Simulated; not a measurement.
# HgS (Cinnabar): the gap up the ladder of methods

Wanted: a ladder of band gaps for HgS (Cinnabar), from density functionals to G0W0.

Method: density functionals, hybrids and G0W0, plane waves, PAW.

## (1) The starting structure

The structure is trigonal, space group P3_221 (No. 154). Conventional cell: a = 4.145 Å, b = 4.145 Å, c = 9.496 Å, α = 90.00°, β = 90.00°, γ = 120.00°. Hg has 2 S at 2.37 Å nearest. Nearest to S lie 2 Hg at 2.37 Å. Farther neighbours and most contacts between anions are not listed.

Structure file:

```cif
data_structure
_symmetry_space_group_name_H-M 'P3_221'
_symmetry_Int_Tables_number 154
_cell_length_a 4.1450
_cell_length_b 4.1450
_cell_length_c 9.4960
_cell_angle_alpha 90.000
_cell_angle_beta 90.000
_cell_angle_gamma 120.000
_cell_volume 141.29
loop_
_atom_site_label
_atom_site_type_symbol
_atom_site_symmetry_multiplicity
_atom_site_Wyckoff_symbol
_atom_site_fract_x
_atom_site_fract_y
_atom_site_fract_z
_atom_site_occupancy
Hg1 Hg 3 a 0.71980 0.00000 0.66667 1
S1 S 3 b 0.48890 0.00000 0.16667 1
```

The cell and positions come from the Crystallography Open Database and are kept as given unless a step says otherwise. Spin-orbit coupling is left out unless a step names it. The default PAW set here is soft_2. Its files were made with PBE.

## (2) LDA on the 6×6×4 mesh

This step: DFT, LDA, plane waves, PAW.

input.yaml reads:

```yaml
crystal:
  lattice:
    - [4.145, 0.0, 0.0]
    - [-2.0725, 3.5896752987, 0.0]
    - [0.0, 0.0, 9.496]
  atoms:
    - { symbol: Hg, position: [0.7198, 0.0, 0.6666666667] }
    - { symbol: Hg, position: [0.0, 0.7198, 0.3333333333] }
    - { symbol: Hg, position: [0.2802, 0.2802, 0.0] }
    - { symbol: S, position: [0.4889, 0.0, 0.1666666667] }
    - { symbol: S, position: [0.0, 0.4889, 0.8333333333] }
    - { symbol: S, position: [0.5111, 0.5111, 0.5] }
kpoints:
  mp_grid: { grid: [6, 6, 4] }
  band_path:
    path:
      - [0.0, 0.0, 0.0]
      - [0.5, 0.0, 0.0]
      - [0.33333333, 0.33333333, 0.0]
      - [0.0, 0.0, 0.5]
      - [0.5, 0.0, 0.5]
      - [0.33333333, 0.33333333, 0.5]
      - [0.0, 0.0, 0.3]
    npoints: 1
hamiltonian:
  xc: lda
scf:
  occupations: { method: fixed }
  n_extra_bands: 6
output:
  eigenvalues: true
```

The run is started by

```bash
$ dft run input.yaml --threads 3 --pin off --max-ram 92160MiB --backend cuda --events-out ev --progress --plain --runs-dir out --devices 1 --max-vram 13GiB  # rebuilt from the run's record
```

Numbers of over 12 decimals in the logs are rounded to 6 here.

Output:

```text
scf.n_extra_bands = 6 over 39 filled bands (N_el = 78.0): the run solves 45 bands
GPUs: using 1 of 1 available (devices: 1).
Engine: dft, x86_64-unknown-linux-gnu
Pseudopotentials: kind: paw
Pseudopotential: Hg, paw, valence charge 20, recommended cutoff 420 eV (normal), Hg.paw
Pseudopotential: S, paw, valence charge 6, recommended cutoff 420 eV (normal), S.paw
Functional definition: SPW92
  exchange = slater_x
  correlation = pw_c
device memory: the entry about to start is reckoned to put 2.1 GiB on a device that reports 44.9 GiB free (of which the cap on the GPU budget leaves the run 13.0 GiB)
GPU FFT provider: cuFFT
GPU libraries: cuBLAS 13.8.2, cuFFT 12.4.0, cuSOLVER 12.3.4
Crystal: 6 atoms, lattice volume = 141.293 Å³
Basis set: ecut = 420 eV, 2683 PW (Γ)
Bands: 45, of which v1, the nominal top of the filled ones, is band 39 counted from 1 (38 counted from 0)
Symmetry: 6 space group operations
Space group: P3221 (ITA 154), of the structure as read, at distance tolerance 5.2e-5 Å
k-points: 24 of 144 (time reversal used)
Non-local potential: Hg, projectors of the file, l = 0: 3, l = 1: 2, l = 2: 2, l = 3: 1
Non-local potential: S, projectors of the file, l = 0: 2, l = 1: 2, l = 2: 2
PAW form: soft (Blöchl's): semilocal exchange-correlation on the pseudo side does not see the compensation charge
PAW frozen core: Hg, regenerated for the run's functional, and the local potential with it (the file was generated under x = pbe(κ = 0.804, μ = 0.219515), c = pbe(β = 0.066725))
PAW frozen core: S, regenerated for the run's functional, and the local potential with it (the file was generated under x = pbe(κ = 0.804, μ = 0.219515), c = pbe(β = 0.066725))
PAW one-centre angular grid: Hg, 590 points (default); XC on 64 Gauss nodes
PAW one-centre angular grid: S, 110 points (default); XC on 64 Gauss nodes
Initial density: superposition of atomic densities (neutral atoms: chi_scale 0, normalization atom), corrected by the library's trained network
Initial wavefunctions: pseudopotential atomic-orbital guess
GPU buffer pool allocated for 57600 grid points (all kernels)
GPU transforms: local potential and band sums: pruned to the plane-wave sphere, on 27×27×64
Functional: x = slater, c = lda
SCF iter   1: F=—  HF=-43176.828603 eV  |F-HF|=—  |Δ(HF+E_count)|=         —  Δρ=5.74e-3  dr2=4.65e-2  ethr=1.77e-3  ⟨swp⟩=5.2  Hψ=3687  notcnv=0  defer=88
preconditioner: auto → Resta (q_TF=auto, 2.471 Å⁻¹)  ε∞=6.8  [insulator: Δε(μ)=1.256 eV  Ē_g=9.518 eV  n_scr=36 (ndim 8)  ℏωp=23.0 eV  f_vac=0.026  ε∞_Penn≈6.8]
SCF iter   2: F=—  HF=-43176.818050 eV  |F-HF|=—  |Δ(HF+E_count)|=   1.06e-2  Δρ=3.05e-3  dr2=1.28e-2  ethr=5.96e-5  ⟨swp⟩=2.1  Hψ=1400  notcnv=0  defer=93
SCF iter   3: F=—  HF=-43176.814631 eV  |F-HF|=—  |Δ(HF+E_count)|=   3.42e-3  Δρ=4.49e-4  dr2=3.36e-4  ethr=1.64e-5  ⟨swp⟩=2.0  Hψ=1321  notcnv=0  defer=93
SCF iter   4: F=—  HF=-43176.815055 eV  |F-HF|=—  |Δ(HF+E_count)|=   4.23e-4  Δρ=1.53e-4  dr2=3.81e-5  ethr=4.31e-7  ⟨swp⟩=2.6  Hψ=1956  notcnv=0  defer=89
SCF iter   5: F=—  HF=-43176.815035 eV  |F-HF|=—  |Δ(HF+E_count)|=   1.92e-5  Δρ=4.55e-5  dr2=3.57e-6  ethr=4.89e-8  ⟨swp⟩=2.0  Hψ=1634  notcnv=0  defer=37
SCF iter   6: F=—  HF=-43176.815036 eV  |F-HF|=—  |Δ(HF+E_count)|=   8.47e-7  Δρ=1.00e-5  dr2=1.63e-7  ethr=4.58e-9  ⟨swp⟩=2.5  Hψ=1683  notcnv=0  defer=37
SCF iter   7: F=-43176.815036 eV  HF=-43176.815036 eV  |F-HF|=9.46e-10  |Δ(HF+E_count)|=   5.04e-8  Δρ=1.91e-6  dr2=5.76e-9  ethr=1.28e-10  ⟨swp⟩=8.4  Hψ=3416  notcnv=0
SCF 1 converged in 7 iterations: F = -43176.815036 eV  dr2 = 5.76e-9
[...]
device memory: the entry about to start is reckoned to put 2.0 GiB on a device that reports 43.5 GiB free (of which the cap on the GPU budget leaves the run 13.0 GiB)
NSCF: frozen V_eff on 7 k-points
SCF converged after 7 iterations
Free energy (F): -43176.815036 eV
Harris-Foulkes:  -43176.815036 eV  (|F-HF|=9.46e-10)
Internal energy: -43176.815036 eV  (E = F + TS)
E sigma→0 (E₀):  -43176.815036 eV
Fermi energy:    8.651005 eV
--- Per-component energies (eV) ---
  E_band       = -1449.990443
  E_kinetic    = 2129.999374
  E_local      = -9789.907082  (includes V_loc(G=0)·N_el)
  E_nonlocal   = 330.236629
  E_hartree    = 4141.713220
  E_xc         = -943.541792
  E_vxc        = -1046.488396  (∫ρ·V_xc dr)
  E_paw        = -30670.885859  (= ΣΔE_a)
  E_vpaw       = -1357.258803  (= ΣTr[D̂ρ^β])
  E_aug_tail   = 0.002536  (compensation charges beyond the density's cutoff)
  E_ewald      = -8376.619933
  E_core_change = 2.187871  (= ΣΔE_core)
  E_smearing   = -0.000000  (= −TS)
  E_closure    = -0.000000  (closes the sum)
  Σ components = -43176.815036   (vs F -43176.815036, Δ=0.00e0)
--- Band table (eV; the first three rows and the last of 24) ---
  k-point 0: bands = [... 35 lower, 7.1982, 8.3033, 8.6171, 8.6171, 9.9372, 11.8099, 11.8099, 13.3823, ... 2 higher]
  k-point 1: bands = [... 35 lower, 7.3315, 8.4482, 8.5681, 8.6510, 10.1897, 11.5270, 11.5783, 13.3023, ... 2 higher]
  k-point 2: bands = [... 35 lower, 7.3172, 8.5463, 8.6131, 8.6131, 10.8381, 10.8381, 11.4212, 13.3296, ... 2 higher]
  k-point 23: bands = [... 35 lower, 6.5730, 6.6291, 6.6291, 8.0115, 11.2546, 11.9135, 11.9135, 13.3850, ... 2 higher]
```

Run time: 4.2 s. Hardware: 1 × NVIDIA H100 80GB HBM3 (shared by 6 runs) with 3 threads of AMD EPYC 7R13 (Zen 3), shared host; peak memory 0.92 GiB; 4 s of CPU time.

The column dr2 measures how far the density is from self-consistency, as an energy; F and HF (Harris–Foulkes) agree once it is small.

This step gave:

- gap: 1.286 eV
- valence top at: k = (0.000, 0.000, 0.300)
- conduction bottom at: Γ
- least direct gap: 1.320 eV

Over mesh and listed points the gap is 1.286 eV, from k = (0.000, 0.000, 0.300) to k = Γ. The least direct gap found is 1.320 eV, at k = Γ.

## (3) PBEsol on the 6×6×4 mesh

This step: DFT, PBEsol, plane waves, PAW.

input.yaml: that of step 2 with these lines changed.

```diff
@@ -25,3 +25,3 @@
 hamiltonian:
-  xc: lda
+  xc: pbesol
 scf:
```

Output:

```text
[...]
GPUs: using 1 of 1 available (devices: 1).
[...]
GPU FFT provider: cuFFT
GPU libraries: cuBLAS 13.8.2, cuFFT 12.4.0, cuSOLVER 12.3.4
Crystal: 6 atoms, lattice volume = 141.293 Å³
Basis set: ecut = 420 eV, 2683 PW (Γ)
Bands: 45, of which v1, the nominal top of the filled ones, is band 39 counted from 1 (38 counted from 0)
Symmetry: 6 space group operations
[...]
k-points: 24 of 144 (time reversal used)
[...]
GPU buffer pool allocated for 57600 grid points (all kernels)
[...]
SCF iter   1: F=—  HF=-43659.784505 eV  |F-HF|=—  |Δ(HF+E_count)|=         —  Δρ=3.83e-3  dr2=3.07e-2  ethr=1.77e-3  ⟨swp⟩=5.2  Hψ=3672  notcnv=0  defer=88
[...]
SCF iter   7: F=-43659.777551 eV  HF=-43659.777551 eV  |F-HF|=5.34e-9  |Δ(HF+E_count)|=   1.33e-7  Δρ=2.16e-6  dr2=6.71e-9  ethr=1.28e-10  ⟨swp⟩=8.5  Hψ=3415  notcnv=0
SCF 1 converged in 7 iterations: F = -43659.777551 eV  dr2 = 6.71e-9
[...]
NSCF: frozen V_eff on 7 k-points
SCF converged after 7 iterations
Free energy (F): -43659.777551 eV
[...]
Internal energy: -43659.777551 eV  (E = F + TS)
E sigma→0 (E₀):  -43659.777551 eV
Fermi energy:    8.819573 eV
[...]
--- Band table (eV; the first three rows and the last of 24) ---
  k-point 0: bands = [... 35 lower, 7.3714, 8.4664, 8.7853, 8.7853, 10.1672, 12.0533, 12.0533, 13.6358, ... 2 higher]
  k-point 1: bands = [... 35 lower, 7.5202, 8.6161, 8.7359, 8.8196, 10.4256, 11.7724, 11.8215, 13.5547, ... 2 higher]
  k-point 2: bands = [... 35 lower, 7.4916, 8.7139, 8.7820, 8.7820, 11.0811, 11.0811, 11.6648, 13.5808, ... 2 higher]
  k-point 23: bands = [... 35 lower, 6.7486, 6.8094, 6.8094, 8.2049, 11.4884, 12.1582, 12.1582, 13.6298, ... 2 higher]
```

Run time: 4.7 s. Hardware: 1 × NVIDIA H100 80GB HBM3 (shared by 6 runs) with 3 threads; peak memory 0.94 GiB.

This step gave:

```yaml
gap: 1.347 eV
valence_top_at: k = (0.000, 0.000, 0.300)
conduction_bottom_at: Γ
least_direct_gap: 1.382 eV
```

Over mesh and listed points the gap is 1.347 eV, from k = (0.000, 0.000, 0.300) to k = Γ. The least direct gap found is 1.382 eV, at k = Γ. PBEsol against LDA: 1.347 − 1.286 = +0.061 eV, with the same mesh, files and cutoff, and both edges at the same k points.

## (4) PBE on the 6×6×4 mesh

Levels along a band path and on the mesh show where this functional puts the band edges.

This step: DFT, PBE, plane waves, PAW.

input.yaml reads:

```yaml
crystal:
  lattice:
    - [4.145, 0.0, 0.0]
    - [-2.0725, 3.5896752987, 0.0]
    - [0.0, 0.0, 9.496]
  atoms:
    - { symbol: Hg, position: [0.7198, 0.0, 0.6666666667] }
    - { symbol: Hg, position: [0.0, 0.7198, 0.3333333333] }
    - { symbol: Hg, position: [0.2802, 0.2802, 0.0] }
    - { symbol: S, position: [0.4889, 0.0, 0.1666666667] }
    - { symbol: S, position: [0.0, 0.4889, 0.8333333333] }
    - { symbol: S, position: [0.5111, 0.5111, 0.5] }
kpoints:
  mp_grid: { grid: [6, 6, 4] }
  band_path:
    path:
      - [[0.0, 0.0, 0.0], [0.5, 0.0, 0.0], [0.33333333, 0.33333333, 0.0], [0.0, 0.0, 0.0], [0.0, 0.0, 0.5], [0.5, 0.0, 0.5], [0.33333333, 0.33333333, 0.5], [0.0, 0.0, 0.5]]
      - [[0.5, 0.0, 0.5], [0.5, 0.0, 0.0]]
      - [[0.33333333, 0.33333333, 0.5], [0.33333333, 0.33333333, 0.0]]
    npoints: 10
hamiltonian:
  xc: pbe
scf:
  occupations: { method: fermi_dirac, width: 0.02 }
  n_extra_bands: 6
output:
  eigenvalues: true
  write_density: true
  write_potential: true
  elf: true
  volumetric_format: npy
```

Output:

```text
[...]
GPUs: using 1 of 1 available (devices: 1).
[...]
GPU FFT provider: cuFFT
GPU libraries: cuBLAS 13.8.2, cuFFT 12.4.0, cuSOLVER 12.3.4
Crystal: 6 atoms, lattice volume = 141.293 Å³
Basis set: ecut = 420 eV, 2683 PW (Γ)
Bands: 45, of which v1, the nominal top of the filled ones, is band 39 counted from 1 (38 counted from 0)
Symmetry: 6 space group operations
[...]
--- Band table (eV; the first three rows and the last of 24) ---
  k-point 0: bands = [... 35 lower, 7.5240, 8.5759, 8.8955, 8.8955, 10.3435, 12.2858, 12.2858, 13.8294, ... 2 higher]
  k-point 1: bands = [... 35 lower, 7.6520, 8.7262, 8.8456, 8.9295, 10.6051, 11.9650, 12.0886, 13.7231, ... 2 higher]
  k-point 2: bands = [... 35 lower, 7.6164, 8.8232, 8.8916, 8.8916, 11.2639, 11.2639, 11.9392, 13.7466, ... 2 higher]
  k-point 23: bands = [... 35 lower, 6.8919, 6.9634, 6.9634, 8.3438, 11.6695, 12.3242, 12.3242, 13.8637, ... 2 higher]
[key lines of the parts left out:]
SCF converged after 6 iterations
Free energy (F): -44147.272421 eV
Fermi energy:    9.648524 eV
```

Elapsed: 6.9 s, on 1 × NVIDIA H100 80GB HBM3 (shared by 6 runs) with 3 threads; peak memory 0.94 GiB; 5.9 s of CPU time.

Numbers from this step:

| Item | Value |
| --- | --- |
| gap | 1.414 eV |
| valence top at | k = (0.000, 0.000, 0.300) |
| conduction bottom at | Γ |
| least direct gap | 1.448 eV |

Over mesh and path the gap is 1.414 eV, from k = (0.000, 0.000, 0.300) to k = Γ. The least direct gap found is 1.448 eV, at k = Γ. PBE against PBEsol: 1.414 − 1.347 = +0.067 eV, with the same mesh, files and cutoff, and both edges at the same k points.

## (5) PBE+SOC on the 6×6×4 mesh

This run has two-component orbitals with spin-orbit coupling.

This step: DFT, PBE with spin-orbit coupling, plane waves, PAW.

input.yaml, the sections that differ from step 4:

```yaml
kpoints:
  mp_grid: { grid: [6, 6, 4] }
  band_path:
    path:
      - [0.0, 0.0, 0.0]
      - [0.5, 0.0, 0.0]
      - [0.33333333, 0.33333333, 0.0]
      - [0.0, 0.0, 0.5]
      - [0.5, 0.0, 0.5]
      - [0.33333333, 0.33333333, 0.5]
      - [0.0, 0.0, 0.3]
    npoints: 1
scf:
  occupations: { method: fixed }
  n_extra_bands: 12
magnetization:
  noncollinear: true
  spin_orbit: true
output:
  eigenvalues: true
# crystal, hamiltonian: as in step 4
```

Output:

```text
[...]
GPUs: using 1 of 1 available (devices: 1).
[...]
non-collinear run that drives no moment, with spin-orbit: no starting moment large enough to seed its density (crystal.atoms[].spin), no starting occupations that ask for one, no magnetisation constraint and no magnetic field, so the semilocal B_xc is pinned to zero
[...]
GPU FFT provider: cuFFT
[...]
k-point 0: bands = [... 74 lower, 8.9065, 8.9065, 8.9158, 8.9158, 10.3630, 10.3630, 12.2164, 12.2164, ... 8 higher]
  k-point 1: bands = [... 74 lower, 8.8501, 8.8652, 8.9454, 8.9583, 10.5950, 10.6438, 11.9253, 11.9294, ... 8 higher]
  k-point 2: bands = [... 74 lower, 8.9117, 8.9117, 8.9251, 8.9251, 11.2367, 11.2367, 11.2951, 11.2951, ... 8 higher]
  k-point 23: bands = [... 74 lower, 6.9949, 6.9949, 8.3530, 8.3530, 11.6559, 11.6559, 12.2842, 12.2916, ... 8 higher]
[key lines of the parts left out:]
SCF converged after 8 iterations
Magnetization: |M| = 0.0000 μB,  M = (+0.0000, +0.0000, +0.0000) μB
Free energy (F): -44269.200620 eV
Fermi energy:    8.958305 eV
```

It took 11 s on 1 × NVIDIA H100 80GB HBM3 (shared by 6 runs) with 3 threads; peak memory 0.98 GiB.

This step gave:

```yaml
gap: 1.404 eV
valence_top_at: k = (0.000, 0.000, 0.300)
conduction_bottom_at: Γ
least_direct_gap: 1.447 eV
```

Over mesh and listed points the gap is 1.404 eV, from k = (0.000, 0.000, 0.300) to k = Γ. The least direct gap found is 1.447 eV, at k = Γ. PBE+SOC against PBE: 1.404 − 1.414 = −0.010 eV, with the same mesh, set of files (read in its fully relativistic form for the spin-orbit run) and cutoff, and both edges at the same k points. The spin-orbit run sees mesh and listed points alone, so its gap is an upper bound: the coupling can move an edge off these points, the more so as this crystal has no centre of inversion, and the change over the zone, its sign included where it is small, is not known.

## (6) HSE06 on the 6×6×2 mesh

HSE06 mixes in a quarter of exact exchange at short range.

This step: DFT, HSE06, plane waves, PAW.

input.yaml: that of step 5 with these lines changed.

```diff
@@ -13,3 +13,3 @@
 kpoints:
-  mp_grid: { grid: [6, 6, 4] }
+  mp_grid: { grid: [6, 6, 2] }
   band_path:
@@ -25,9 +25,6 @@
 hamiltonian:
-  xc: pbe
+  xc: hse06
 scf:
   occupations: { method: fixed }
-  n_extra_bands: 12
-magnetization:
-  noncollinear: true
-  spin_orbit: true
+  n_extra_bands: 6
 output:
```

Output:

```text
[...]
GPUs: using 1 of 1 available (devices: 1).
[...]
davidson cushion auto → on  (no smearing: the cushion is to keep the highest requested band from converging to the state above it; pin scf.eigensolver.cushion to override)
[...]
GPU FFT provider: cuFFT
GPU libraries: cuBLAS 13.8.2, cuFFT 12.4.0, cuSOLVER 12.3.4
Crystal: 6 atoms, lattice volume = 141.293 Å³
Basis set: ecut = 420 eV, 2683 PW (Γ)
[...]
Fermi energy:    8.254467 eV
[...]
--- Band table (eV; the first three rows and the last of 14) ---
  k-point 0: bands = [... 35 lower, 7.0770, 7.8744, 8.2545, 8.2545, 10.5599, 12.6222, 12.6222, 14.4373, ... 2 higher]
  k-point 1: bands = [... 35 lower, 6.9584, 8.1907, 8.2468, 8.2468, 11.6284, 11.6284, 12.1892, 14.4140, ... 2 higher]
  k-point 2: bands = [... 35 lower, 7.1725, 7.4406, 7.8550, 8.1506, 11.1828, 12.9636, 13.2084, 13.6444, ... 2 higher]
  k-point 13: bands = [... 35 lower, 6.1462, 6.1632, 6.1632, 7.7272, 12.0437, 12.8253, 12.8253, 14.2491, ... 2 higher]
[key lines of the parts left out:]
Free energy (F): -44158.940278 eV
```

It took 33 s on 1 × NVIDIA H100 80GB HBM3 (shared by 6 runs) with 3 threads; peak memory 1.5 GiB; 47 s of CPU time.

This step gave:

| Item | Value |
| --- | --- |
| gap | 2.275 eV |
| valence top at | k = (0.000, 0.000, 0.300) |
| conduction bottom at | Γ |
| least direct gap | 2.305 eV |
| exact-exchange fraction | 0.25 |

Over mesh and listed points the gap is 2.275 eV, from k = (0.000, 0.000, 0.300) to k = Γ. The least direct gap found is 2.305 eV, at k = Γ. On the 6×6×2 mesh alone the same run gives 2.305 eV, so that mesh misses an edge of HSE06: 2.305 − 2.275 = +0.030 eV. HSE06 against PBE: 2.275 − 1.414 = +0.861 eV. The runs also differ in mesh (6×6×4 and 6×6×2), so how much of this comes from the functional alone is not known.

## (7) PBE0 on the 6×6×2 mesh

PBE0 mixes in a quarter of exact exchange at all distances.

This step: DFT, PBE0, plane waves, PAW.

input.yaml: that of step 6 with these lines changed.

```diff
@@ -25,3 +25,3 @@
 hamiltonian:
-  xc: hse06
+  xc: pbe0
 scf:
```

Output:

```text
[...]
GPUs: using 1 of 1 available (devices: 1).
[...]
GPU FFT provider: cuFFT
GPU libraries: cuBLAS 13.8.2, cuFFT 12.4.0, cuSOLVER 12.3.4
Crystal: 6 atoms, lattice volume = 141.293 Å³
Basis set: ecut = 420 eV, 2683 PW (Γ)
Bands: 45, of which v1, the nominal top of the filled ones, is band 39 counted from 1 (38 counted from 0)
Symmetry: 6 space group operations
[...]
k-points: 14 of 72 (time reversal used)
[...]
Fermi energy:    7.891521 eV
[...]
--- Band table (eV; the first three rows and the last of 14) ---
  k-point 0: bands = [... 35 lower, 6.7190, 7.5015, 7.8915, 7.8915, 10.8616, 12.9536, 12.9536, 14.8174, ... 2 higher]
  k-point 1: bands = [... 35 lower, 6.5908, 7.8242, 7.8883, 7.8883, 11.9629, 11.9629, 12.5021, 14.7993, ... 2 higher]
  k-point 2: bands = [... 35 lower, 6.8068, 7.0634, 7.4863, 7.7875, 11.5077, 13.3303, 13.5545, 14.0024, ... 2 higher]
  k-point 13: bands = [... 35 lower, 5.7655, 5.7678, 5.7678, 7.3619, 12.3911, 13.1960, 13.1960, 14.6025, ... 2 higher]
[key lines of the parts left out:]
Free energy (F): -44150.790226 eV
```

Wall time 25 s (1 × NVIDIA H100 80GB HBM3 (shared by 6 runs) with 3 threads); peak memory 1.5 GiB.

This step gave:

| Quantity | Value |
| --- | --- |
| gap | 2.938 eV |
| valence top at | k = (0.000, 0.000, 0.300) |
| conduction bottom at | Γ |
| least direct gap | 2.970 eV |
| exact-exchange fraction | 0.25 |

Over mesh and listed points the gap is 2.938 eV, from k = (0.000, 0.000, 0.300) to k = Γ. The least direct gap found is 2.970 eV, at k = Γ. On the 6×6×2 mesh alone the same run gives 2.970 eV, so that mesh misses an edge of PBE0: 2.970 − 2.938 = +0.032 eV. PBE0 against HSE06: 2.938 − 2.275 = +0.663 eV, with the same mesh, files and cutoff, and both edges at the same k points.

(Continued in part 2 of 2.)

[Paths, hosts, dates, memory and timing lines, banners, echoed tables and standing remarks are left out of the program output.]

[Logs are printed without paths, hosts, clocks, repeated set-up lines and the standing remarks that a program may print on its own settings, such as how far it seeks lower states.]

[Runs of the session that timed out or met a known fault of the program may be left out.]

[Cells called generated may have been cut or substituted from an entry of the Crystallography Open Database or the Materials Project.]

[Hosts, paths, dates, database ids (printed as entryN), source tags and the programs' standing remarks are cut or masked in the printed files.]

[Where an RPA ε∞ is given, it is that of the G0W0 mesh and is not shown converged in it. Names of k-points follow the symmetry that the program found, which can be lower than the space group named. Band edges on a path are those of the sampled points; other points can move an edge, and change direct to indirect where valleys lie close.]

[Hybrid gaps are those of their k-mesh and are not shown converged in it.]
